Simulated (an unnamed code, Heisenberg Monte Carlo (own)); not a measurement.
**From J_ij to an ordering temperature, by hand: BaMn2Bi2**

Given the computed couplings of BaMn2Bi2, work out by hand what they imply, and check the program's own numbers.

Main program and level: unnamed code; PBE; plane-wave spin-polarised DFT, collinear, PAW, exchange couplings from one run's states; PAW set soft_1.

Experimental background.

“Magnetic structure and spin excitations in BaMn2Bi2” (2013, arxiv:1310.7317) reports for BaMn2Bi2, ThCr2Si2-type tetragonal, by single-crystal neutron diffraction (single crystal of about 100 mg): ordering temperature (Neel temperature from (101) magnetic reflection) 387.2 ± 0.4 K.

**1. The structure**

Symmetry: I4/mmm, No. 139, tetragonal system. The conventional cell has a = 4.493 Å, b = 4.493 Å, c = 14.556 Å, α = 90.00°, β = 90.00°, γ = 90.00°. Nearest to Ba lie 8 Bi at 3.72 Å. Mn has 4 Bi at 2.82 Å nearest. Nearest to Bi lie 4 Mn at 2.82 Å and 4 Ba at 3.72 Å. Farther neighbours are not listed.

Coordinates:

```cif
data_structure
_symmetry_space_group_name_H-M 'P 1'
_symmetry_Int_Tables_number 1
_cell_length_a 7.9413
_cell_length_b 7.9413
_cell_length_c 7.9413
_cell_angle_alpha 147.138
_cell_angle_beta 147.138
_cell_angle_gamma 47.160
_cell_volume 146.90
loop_
_atom_site_label
_atom_site_type_symbol
_atom_site_fract_x
_atom_site_fract_y
_atom_site_fract_z
_atom_site_occupancy
Ba1 Ba 0.00000 0.00000 0.00000 1
Mn2 Mn 0.25000 0.75000 0.50000 1
Mn3 Mn 0.75000 0.25000 0.50000 1
Bi4 Bi 0.36679 0.36679 0.00000 1
Bi5 Bi 0.63321 0.63321 0.00000 1
```

**2. Given**

input.yaml

```yaml
crystal:
  lattice:
    - [-2.2462852742, 2.2462852742, 7.2781801451]
    - [2.2462852742, -2.2462852742, 7.2781801451]
    - [2.2462852742, 2.2462852742, -7.2781801451]
  atoms:
    - { symbol: Ba, position: [0.0, 0.0, 0.0] }
    - { symbol: Mn, position: [0.25, 0.75, 0.5], spin: 3.9 }
    - { symbol: Mn, position: [0.75, 0.25, 0.5], spin: -3.9 }
    - { symbol: Bi, position: [0.366788, 0.366788, 0.0] }
    - { symbol: Bi, position: [0.633212, 0.633212, 0.0] }
magnetization:
  spin_polarized: true
kpoints:
  mp_grid: { grid: [10, 10, 10] }
  band_path:
    path:
      - [0.0, 0.0, 0.0]
      - [0.0, 0.0, 0.5]
      - [0.25, 0.25, 0.25]
      - [0.0, 0.5, 0.0]
      - [0.0, 0.0, 0.0]
      - [0.5, 0.5, -0.5]
      - [0.2738135546, 0.7261864454, -0.2738135546]
    npoints: 11
hamiltonian:
  xc: pbe
  pseudopotentials: { kind: paw, paw: { folder: soft_1 } }
scf:
  occupations: { method: fermi_dirac, width: 0.05 }
  lower_state_search: "off"
output:
  write_bands: true
  eigenstates:
    nscf_kmesh: { grid: [10, 10, 10] }
    top_band: c70
    exchange_couplings: { magnetic: [{ species: Mn }] }
checkpoint:
  read: ground.run
```

Command:

```sh
dft run input.yaml --threads 4 --pin off --max-ram 8192MiB --backend cpu --events-out ev --progress --plain --runs-dir out
```

Numbers of over 12 decimals in the logs are rounded to 6 here.

The log of the run:

```text
[...]
k-point 0 ↑: bands = [... 31 lower, 8.7820, 10.0838, 10.0838, 10.3332, 10.7460, 10.8667, 11.4700, 11.5095, ... 8 higher]
  k-point 1 ↑: bands = [... 31 lower, 8.7234, 9.5726, 9.6958, 10.3191, 10.9709, 10.9987, 11.4715, 11.7073, ... 8 higher]
  k-point 2 ↑: bands = [... 31 lower, 8.4900, 9.0550, 9.1569, 10.2901, 10.9361, 11.1732, 11.4753, 11.6113, ... 8 higher]
  k-point 101 ↓: bands = [... 31 lower, 8.8576, 8.8576, 10.0815, 10.0815, 10.5433, 10.6220, 11.4710, 11.6434, ... 8 higher]
[key lines of the parts left out:]
SCF converged after 3 iterations
Magnetization: 0.0000 μB (35.0000 up, 35.0000 down)
Free energy (F): -38546.870658 eV
Fermi energy:    10.428587 eV
```

Wall time 33 min (4 threads of Arm Neoverse V2, shared host); peak memory 4.8 GiB.

This run about the antiferromagnetic state, at constrained moments, gave the couplings below. The convention is E = −Σ J_ij e_i·e_j over ordered pairs of unit vectors, so every pair counts twice and J > 0 favours parallel moments. The Mn atoms that carry the moments see the same couplings, so one of them stands for all; s is +1 for neighbours whose moment is parallel in this state and −1 for opposed ones.

```csv
distance (Å),neighbours z,s,J (meV)
3.18,4,-1,-39.7
4.49,4,+1,-13.5
6.35,4,+1,0.0654
7.10,8,-1,0.469
7.28,2,-1,-6.08
7.94,8,+1,-1.01
8.55,4,-1,-0.931
8.55,4,-1,-0.128
```

Shells beyond 8.55 Å are left out: from this cut on the running sum stays, over the next shells, within 2.5 % of the sum out to 11.6 Å, so closeness to the program's value is partly built in; the exercise shows the formula.

**3. Mean-field temperature**

Replace the neighbours of one spin by their thermal mean, ⟨e_j⟩ = s_j m ẑ. Since each pair enters the energy twice, the spin feels E = −h e_z with h = 2 J₀ m and J₀ = Σ z s J. A classical unit vector in this field has m = L(h/k_BT), and the Langevin function starts as L(x) ≈ x/3. A solution with m ≠ 0 first appears where 2 J₀/(3 k_BT) = 1.

| distance (Å) | z × s × J | term (meV) | running J₀ (meV) | 2 J₀/3k_B (K) |
| --- | --- | --- | --- | --- |
| 3.18 | 4 × (-1) × (-39.7) | 159 | 159 | 1229 |
| 4.49 | 4 × (+1) × (-13.5) | -54 | 105 | 811 |
| 6.35 | 4 × (+1) × (0.0654) | 0.262 | 105 | 813 |
| 7.10 | 8 × (-1) × (0.469) | -3.75 | 101 | 784 |
| 7.28 | 2 × (-1) × (-6.08) | 12.2 | 113 | 878 |
| 7.94 | 8 × (+1) × (-1.01) | -8.08 | 105 | 815 |
| 8.55 | 4 × (-1) × (-0.931) | 3.72 | 109 | 844 |
| 8.55 | 4 × (-1) × (-0.128) | 0.512 | 110 | 848 |

With k_B = 0.08617 meV/K: T = 2 × 109.6 / (3 × 0.08617) = 848 K. The program, summing all shells, gives 850 K.

**4. A check against total energies**

The energy of a collinear order is −Σ z s J a spin, with the signs s of that order. Summed by program over every pair out to 11.6 Å, against the free energies of self-consistent runs at a smearing of 0.05 eV (meV a magnetic atom, above «antiferro +−»; q in fractions of the reciprocal vectors of the smallest cell):

| typed order | from the couplings | self-consistent | largest moment (μB) |
| --- | --- | --- | --- |
| antiferro q=(0,0,1/2) +−+− | 62.2 | 107 | 3.90 |
| antiferro q=(0,1/2,0) +−+− | 112 | 135 | 3.91 |
| ferro ++ | 342 | 274 | 3.89 |

**5. Results**

| Property | Result |
| --- | --- |
| J₀ from the table | 110 meV |
| mean-field temperature by hand | 848 K |
| mean-field temperature of the program | 850 K |

The table gives J₀ = 110 meV and a mean-field temperature of 848 K, 0.26 % from the program's value. Summed by distance, the neighbours at 3.18 Å support the order most, with 159 meV. The negative terms, 3 of 8, work against the order and lower J₀ by 65.8 meV together. The couplings miss the energies of the other orders by up to 42 %; leaving out the last 1 Å of pairs moves the sums by up to 0.416 meV. Fluctuations lower the estimate: 301 K by Tyablikov, 396 K by Monte Carlo (own code), smoothed heat-capacity peak and 443 K by its susceptibility peak, against 850 K in mean field.

Caveats: The temperatures are classical; quantum spins would order higher, so which level comes nearest to experiment can rest on a cancellation. On simple test lattices, Monte Carlo cells of this size put the heat-capacity peak about 5 % under the transition. This exercise is set only for crystals whose listed pairs give the program's mean-field value within 4 %, so that agreement is no test of the method. Temperatures are for classical spins of fixed length. The cell is a computed entry of a database, at its computed volume; whether it is the phase that this substance takes at low temperature was not checked, so the results belong to this structure alone. The program's own search for lower states was off in the run that this rests on.

Computed beside measured:

| quantity | measured | mean field, by hand | Tyablikov | Monte Carlo (own code), smoothed heat-capacity peak | its susceptibility peak |
| --- | --- | --- | --- | --- | --- |
| ordering temperature (K) | 387.2 | 848 (+119.0 %) | 301 (-22.3 %) | 396 (+2.3 %) | 443 (+14.4 %) |

Measured values from arxiv:1310.7317 (2013).

How well it matches: For the ordering temperature, of the levels listed nearest comes Monte Carlo (own code), smoothed heat-capacity peak (+2.3 %, good agreement) and farthest mean field, by hand (+119.0 %, a clear miss). No cell relaxation is part of this session.

[Logs and program files are shortened in this print: banners, set-up blocks, solver, clock and traceback lines can be left out without a mark of their own.]

[Logs are printed without paths, hosts, clocks, repeated set-up lines and the standing remarks that a program may print on its own settings, such as how far it seeks lower states.]

[Hosts, paths, dates, database ids (printed as entryN), source tags and the programs' standing remarks are cut or masked in the printed files.]

[Where a cell is said to come from a database of computed structures, the database is the Materials Project.]
